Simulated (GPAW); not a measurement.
# How GaN absorbs and reflects light

Wanted: where GaN starts to absorb, how strongly, and its refractive index. The cell comes from an older database entry, whose edges can differ from later determinations, mostly by under a per cent.

Program: GPAW 26.7.0. Level of theory: DFT, LDA, plane-wave PAW (GPAW data sets), scalar-relativistic, RPA, optical limit. Results are calculated unless marked as measured.

Report form: the programs' logs are mostly left out.

The database entry behind the starting cell differs from later determinations by our own check (about 0.3 % short, ideal inner coordinate), so it need not match the best structure at ambient conditions.

## (1) Set-up

The structure is hexagonal, space group P6_3mc (No. 186). The conventional cell has a = 3.180 Å, b = 3.180 Å, c = 5.166 Å, α = 90.00°, β = 90.00°, γ = 120.00°. Nearest to Ga lie 4 N at 1.94 to 1.95 Å. Nearest to N lie 4 Ga at 1.94 to 1.95 Å. Farther neighbours and most contacts between anions are not listed.

Structure file:

```cif
data_structure
_symmetry_space_group_name_H-M 'P 1'
_symmetry_Int_Tables_number 1
_cell_length_a 3.1800
_cell_length_b 3.1800
_cell_length_c 5.1660
_cell_angle_alpha 90.000
_cell_angle_beta 90.000
_cell_angle_gamma 120.000
_cell_volume 45.24
loop_
_atom_site_label
_atom_site_type_symbol
_atom_site_fract_x
_atom_site_fract_y
_atom_site_fract_z
_atom_site_occupancy
Ga1 Ga 0.66667 0.33333 0.50000 1
Ga2 Ga 0.33333 0.66667 0.00000 1
N3 N 0.66667 0.33333 0.87500 1
N4 N 0.33333 0.66667 0.37500 1
```

## (2) Ground state

First the ground state: is it a metal or has it a gap?

This step: DFT, LDA, plane-wave PAW (GPAW data sets), scalar-relativistic, ground state (GPAW 26.7.0).

Contents of gs.py:

```python
from ase import Atoms
from ase.dft.bandgap import bandgap
from gpaw import GPAW, PW, FermiDirac

atoms = Atoms(['Ga', 'Ga', 'N', 'N'],
              cell=[[3.179999999980, 0.000000000000, 0.000000000000],
                    [-1.589999999990, 2.753960784017, 0.000000000000],
                    [0.000000000000, 0.000000000000, 5.166000000000]],
              scaled_positions=[[0.666666666667, 0.333333333333, 0.500000000000],
                                [0.333333333333, 0.666666666667, 0.000000000000],
                                [0.666666666667, 0.333333333333, 0.875000000000],
                                [0.333333333333, 0.666666666667, 0.375000000000]],
              pbc=[True, True, True])
atoms.calc = GPAW(mode=PW(450), xc='LDA', kpts={'size': (9, 9, 5), 'gamma': True},
                  occupations=FermiDirac(0.05), maxiter=150, txt='gs.txt')
print('energy (eV)', atoms.get_potential_energy())
print('Fermi level (eV)', atoms.calc.get_fermi_level())
print('valence electrons', atoms.calc.get_number_of_electrons())
print('gap (eV)', bandgap(atoms.calc, output=None)[0])
print('direct gap (eV)', bandgap(atoms.calc, direct=True, output=None)[0])
atoms.calc.write('gs.gpw')
```

Started as:

```
$ OMP_NUM_THREADS=1 python gs.py
```

The job ended after 8.7 s (1 thread of Arm Neoverse V2, shared host; peak memory 0.15 GiB).

This step gave:

```
energy                 : -25.54 eV
Fermi energy           : 7.160 eV
gap on the k-mesh      : 1.965 eV
direct gap on the mesh : 1.965 eV
electrons              : 16
```

There is a gap, 1.97 eV on this mesh (points off the mesh can give less), so no carriers' term is needed.

## (3) Bands for the response

The response needs many more empty bands than the density does.

This step: DFT, LDA, plane-wave PAW (GPAW data sets), scalar-relativistic, bands at fixed density (GPAW 26.7.0).

Contents of nscf.py:

```python
from ase.dft.bandgap import bandgap
from gpaw import GPAW, FermiDirac

calc = GPAW('gs.gpw').fixed_density(kpts={'size': (12, 12, 6), 'gamma': True}, nbands=38, convergence={'bands': 32},
                                    occupations=FermiDirac(0.001), txt='nscf.txt')
print('gap (eV)', bandgap(calc, output=None)[0])
print('direct gap (eV)', bandgap(calc, direct=True, output=None)[0])
print('top band over the Fermi level (eV)', min(calc.get_eigenvalues(kpt=k)[31] for k in range(len(calc.get_ibz_k_points()))) - calc.get_fermi_level())
calc.write('full.gpw', mode='all')
```

Started as:

```
$ OMP_NUM_THREADS=1 python nscf.py
```

Wall time 48 s (1 thread); peak memory 0.22 GiB.

## (4) Dielectric function, RPA

Transitions between filled and empty bands, summed over the zone, give the optical response, so mesh, band count and broadening shape it.

The induced potential is part of this response.

This step: DFT, LDA, plane-wave PAW (GPAW data sets), scalar-relativistic, RPA, optical limit (GPAW 26.7.0).

Contents of df.py:

```python
from gpaw.response.df import DielectricFunction

df = DielectricFunction('full.gpw', frequencies={'type': 'nonlinear', 'domega0': 0.03, 'omega2': 8},
                        ecut=50,
                        eta=0.15,
                        nbands=32,
                        txt='df.txt')
for direction in ['x', 'z']:
    df.get_dielectric_function(xc='RPA', direction=direction, filename=f'df_{direction}.csv')
```

Started as:

```
$ OMP_NUM_THREADS=1 python df.py
```

Run time: 6.4 s. Hardware: 1 thread; peak memory 0.22 GiB.

Read-outs, printed or worked out from the files:

```
electronic dielectric constant ε∞, mean over x, y and z (by symmetry where fewer were run) : 5.756
main peak of Im epsilon, first axis                                                        : 6.308 eV
```

Some rows of df_x.csv (energy; Re and Im without local fields; Re and Im with them):

```text
0.000000, 5.917791, -0.000000, 5.714208, -0.000000
0.555532, 5.967656, 0.028018, 5.764277, 0.028163
1.143969, 6.154025, 0.074314, 5.952111, 0.075153
1.768324, 6.686713, 0.371394, 6.493909, 0.380715
2.431988, 7.080646, 0.718621, 6.890149, 0.739437
3.138794, 7.180554, 1.796765, 6.986213, 1.871481
3.893091, 7.219809, 1.882162, 6.955548, 1.963954
4.699832, 8.152863, 2.215890, 7.795548, 2.303993
5.564682, 8.749573, 5.566666, 8.237419, 5.645732
6.494155, 4.551551, 7.491545, 3.778078, 7.310037
7.495775, 3.815112, 7.240516, 2.971203, 6.496705
8.578281, 1.766655, 7.032595, 1.340258, 5.968102
9.751884, 0.355116, 5.569049, 0.385143, 4.421799
11.028587, 0.197136, 5.846352, 0.967645, 4.216855
12.422601, -2.591872, 3.479643, -1.449780, 4.031924
13.950874, -1.608486, 2.026344, -1.195389, 2.333882
15.633783, -1.204765, 1.086898, -1.107850, 1.322478
17.496047, -0.667763, 0.560325, -0.649114, 0.663984
19.567954, -0.197270, 0.419208, -0.157989, 0.474308
```

The Im ε has structure finer than the step of the table below, so its rows give means over 1 eV, whole bins alone (the curve runs from 0 to 19.9 eV). Peaks (eV: height): E ∥ x 6.3: 8.03, 11.6: 5.29; E ∥ z 2.7: 2.35, 5.8: 10.7, 6.5: 9.06, 7.5: 9.15, 10.8: 6.49.

Values under the direct gap are tails of Lorentzian lines. Im ε against photon energy; means over each step:

| photon energy (eV) | E ∥ x | E ∥ z |
| --- | --- | --- |
| 1 | 0.0677 | 0.0698 |
| 2 | 0.529 | 0.579 |
| 3 | 1.54 | 1.50 |
| 4 | 1.83 | 2.08 |
| 5 | 3.28 | 3.06 |
| 6 | 6.70 | 7.98 |
| 7 | 6.59 | 7.25 |
| 8 | 6.29 | 5.52 |
| 9 | 5.09 | 3.88 |
| 10 | 4.08 | 3.68 |
| 11 | 4.46 | 5.89 |
| 12 | 4.65 | 5.13 |
| 13 | 3.02 | 2.48 |
| 14 | 2.18 | 1.88 |
| 15 | 1.48 | 1.67 |
| 16 | 1.08 | 1.18 |
| 17 | 0.882 | 0.757 |
| 18 | 0.577 | 0.558 |
| 19 | 0.494 | 0.478 |

The Re ε by photon energy:

| photon energy (eV) | E ∥ x | E ∥ z |
| --- | --- | --- |
| 0 | 5.71 | 5.84 |
| 1 | 5.89 | 6.02 |
| 2 | 6.23 | 6.59 |
| 3 | 6.77 | 6.36 |
| 4 | 6.70 | 6.80 |
| 5 | 7.42 | 7.50 |
| 6 | 6.15 | 3.60 |
| 7 | 3.80 | 3.02 |
| 8 | 1.32 | 0.432 |
| 9 | -0.124 | 1.09 |
| 10 | 0.254 | 1.08 |
| 11 | 0.916 | 0.962 |
| 12 | -1.27 | -2.39 |
| 13 | -2.11 | -1.94 |
| 14 | -1.24 | -1.23 |
| 15 | -1.14 | -1.10 |
| 16 | -1.02 | -1.12 |
| 17 | -0.718 | -0.778 |
| 18 | -0.507 | -0.451 |
| 19 | -0.217 | -0.174 |

Values under the direct gap are tails of Lorentzian lines. Loss function −Im 1/ε at q → 0 against energy loss; read off at these points:

```csv
energy loss (eV),E ∥ x,E ∥ z
0.0,0,0
0.5,7.6e-4,7.6e-4
1.0,0.00173,0.00172
1.5,0.00389,0.00371
2.0,0.0209,0.0207
2.5,0.0203,0.0214
3.0,0.0241,0.0205
3.5,0.0371,0.0404
4.0,0.0447,0.0466
4.5,0.0349,0.0322
5.0,0.0534,0.0528
5.5,0.0522,0.0338
6.0,0.0812,0.106
6.5,0.109,0.0964
7.0,0.113,0.128
7.5,0.127,0.107
8.0,0.144,0.219
8.5,0.163,0.252
9.0,0.194,0.248
9.5,0.210,0.235
10.0,0.248,0.251
10.5,0.252,0.156
11.0,0.227,0.167
11.5,0.190,0.157
12.0,0.197,0.162
12.5,0.221,0.184
13.0,0.223,0.254
13.5,0.326,0.334
14.0,0.334,0.382
14.5,0.327,0.403
15.0,0.427,0.426
15.5,0.465,0.431
16.0,0.490,0.444
16.5,0.670,0.580
17.0,0.675,0.642
17.5,0.773,0.818
18.0,0.978,1.07
18.5,1.40,1.37
19.0,1.73,1.93
19.5,1.84,1.90
```

The reflectivity at normal incidence has structure finer than the step of the table below, so its rows give means over 0.5 eV, whole bins alone (the curve runs from 0 to 19.9 eV). Peaks (eV: height): E ∥ x 6.33: 32.1, 8.09: 32.2, 8.77: 32.1, 13.08: 45.2, 14.68: 45.5, 16.03: 45.7, 17.39: 44.4; E ∥ z 2.59: 22.1, 5.87: 37.5, 6.49: 35.1, 7.61: 40.5, 8.27: 30.4, 12.50: 49.1, 16.23: 48.6.

Table of reflectivity at normal incidence by photon energy; means over each step:

```
photon energy (eV)  E ∥ x (%)  E ∥ z (%)
               0.5       17.0       17.3
               1.0       17.4       17.7
               1.5       18.3       18.7
               2.0       18.8       19.5
               2.5       20.1       20.8
               3.0       20.1       19.2
               3.5       19.3       20.9
               4.0       20.9       21.5
               4.5       21.8       22.2
               5.0       24.8       24.8
               5.5       28.0       30.1
               6.0       29.0       32.7
               6.5       30.2       32.9
               7.0       28.9       29.0
               7.5       29.4       36.3
               8.0       31.4       30.0
               8.5       29.2       26.0
               9.0       30.8       22.2
               9.5       26.2       21.7
              10.0       25.8       21.1
              10.5       22.8       20.8
              11.0       24.9       30.5
              11.5       30.9       35.9
              12.0       36.6       44.0
              12.5       38.2       47.6
              13.0       43.7       45.9
              13.5       40.2       41.5
              14.0       37.6       38.8
              14.5       43.2       35.7
              15.0       42.2       38.9
              15.5       40.5       39.1
              16.0       44.2       45.1
              16.5       38.2       45.4
              17.0       39.6       45.4
              17.5       43.2       44.0
              18.0       41.5       39.6
              18.5       37.4       36.7
              19.0       31.7       31.5
              19.5       28.7       26.0
```

Values under the direct gap are tails of Lorentzian lines. Table of Im ε, E ∥ x by photon energy; read off at these points:

| photon energy (eV) | without local fields | with local fields |
| --- | --- | --- |
| 0.00 | 0 | 0 |
| 0.50 | 0.0249 | 0.0250 |
| 1.00 | 0.0594 | 0.0599 |
| 1.50 | 0.146 | 0.149 |
| 2.00 | 0.802 | 0.827 |
| 2.50 | 0.987 | 1.02 |
| 3.00 | 1.10 | 1.14 |
| 3.50 | 1.40 | 1.47 |
| 4.00 | 2.12 | 2.23 |
| 4.50 | 1.78 | 1.86 |
| 5.00 | 3.50 | 3.65 |
| 5.50 | 4.97 | 5.03 |
| 5.82 | 6.63 | 6.75 |
| 6.00 | 5.81 | 5.87 |
| 6.28 | 8.16 | 8.02 |
| 6.33 | 8.20 | 8.03 |
| 6.50 | 7.45 | 7.27 |
| 7.00 | 7.08 | 6.64 |
| 7.50 | 7.26 | 6.51 |
| 7.79 | 7.75 | 6.90 |
| 8.00 | 7.58 | 6.70 |
| 8.50 | 6.76 | 5.75 |
| 8.64 | 7.21 | 6.13 |
| 9.00 | 6.07 | 5.15 |
| 9.50 | 5.90 | 4.63 |
| 10.00 | 5.15 | 4.02 |
| 10.50 | 5.09 | 3.78 |
| 11.00 | 5.81 | 4.21 |
| 11.25 | 6.52 | 4.91 |
| 11.50 | 6.20 | 5.25 |
| 11.63 | 5.83 | 5.29 |
| 12.00 | 4.39 | 4.72 |
| 12.50 | 3.29 | 3.89 |
| 13.00 | 2.37 | 3.00 |
| 13.50 | 1.90 | 2.18 |
| 14.00 | 2.00 | 2.33 |
| 14.50 | 1.52 | 1.89 |
| 15.00 | 1.22 | 1.43 |
| 15.50 | 1.18 | 1.40 |
| 16.00 | 0.842 | 1.02 |
| 16.50 | 0.858 | 0.979 |
| 17.00 | 0.783 | 0.923 |
| 17.50 | 0.560 | 0.663 |
| 18.00 | 0.492 | 0.576 |
| 18.50 | 0.436 | 0.496 |
| 19.00 | 0.431 | 0.481 |
| 19.50 | 0.428 | 0.484 |

Optical constants at common wavelengths, from n + ik = √ε:

```csv
wavelength (nm),n x,k x,R (%) x,1/α x,n z,k z,R (%) z,1/α z
1064,2.44,0.016,17.6,5.3 µm,2.47,0.016,17.9,5.2 µm
800,2.50,0.034,18.3,1.9 µm,2.53,0.033,18.7,1.9 µm
532,2.58,0.103,19.5,410 nm,2.62,0.119,20.1,356 nm
450,2.51,0.293,19.1,122 nm,2.44,0.390,18.5,92 nm
405,2.65,0.259,20.9,124 nm,2.58,0.166,19.6,194 nm
308,2.61,0.428,21.0,57 nm,2.63,0.462,21.5,53 nm
193,2.54,1.505,31.3,10 nm,2.71,1.637,34.1,9.4 nm
```

Below the direct gap, k and the depth come from the tails of the Lorentzian lines, not from transitions.

Rows near the edge hang on the gap, which this functional as a rule makes too small, and phonon-assisted absorption is left out.

At 1064 nm the birefringence n(z) − n(x) is +0.028: the crystal is uniaxial positive at this level.

## (5) Results

```yaml
electronic_dielectric_constant_eps_infinity_mean_over_x_y_and_z_by_symmetry_where_fewer_were_run_rpa: 5.76
main_peak_of_im_epsilon_first_axis: 6.31 eV
```

What this shows: At this level (LDA, RPA) GaN has a mean ε∞ = 5.76 and n = 2.41 at 1550 nm (E ∥ x), and Im ε peaks at 6.3 eV (E ∥ x). On the mesh the gap is 1.97 eV and the least direct gap 1.97 eV. Local fields change the static value along x from 5.92 to 5.71 (-3 %). Distinct maxima of Im ε, read by a parabola through the highest points, lie at 5.80 eV (6.8), 6.31 eV (8.1), 7.12 eV (7.0) and 7.78 eV (6.9) for E ∥ x. The static values by axis are 5.71 (x), 5.84 (z). At 1064 nm the birefringence n(z) − n(x) is +0.028: the crystal is uniaxial positive at this level. Excitons and phonon-assisted transitions are missing; LDA gaps are as a rule too small, which pulls the onset down and ε∞ up. The sum runs over mesh points, so small or evenly spaced maxima can still be ripples of the mesh.

[Machine, clock and banner lines and Python warnings are left out of the logs.]

[Logs are printed without paths, hosts, clocks, repeated set-up lines and the standing remarks that a program may print on its own settings, such as how far it seeks lower states.]

[Hosts, paths, dates, database ids (printed as entryN), source tags and the programs' standing remarks are cut or masked in the printed files.]
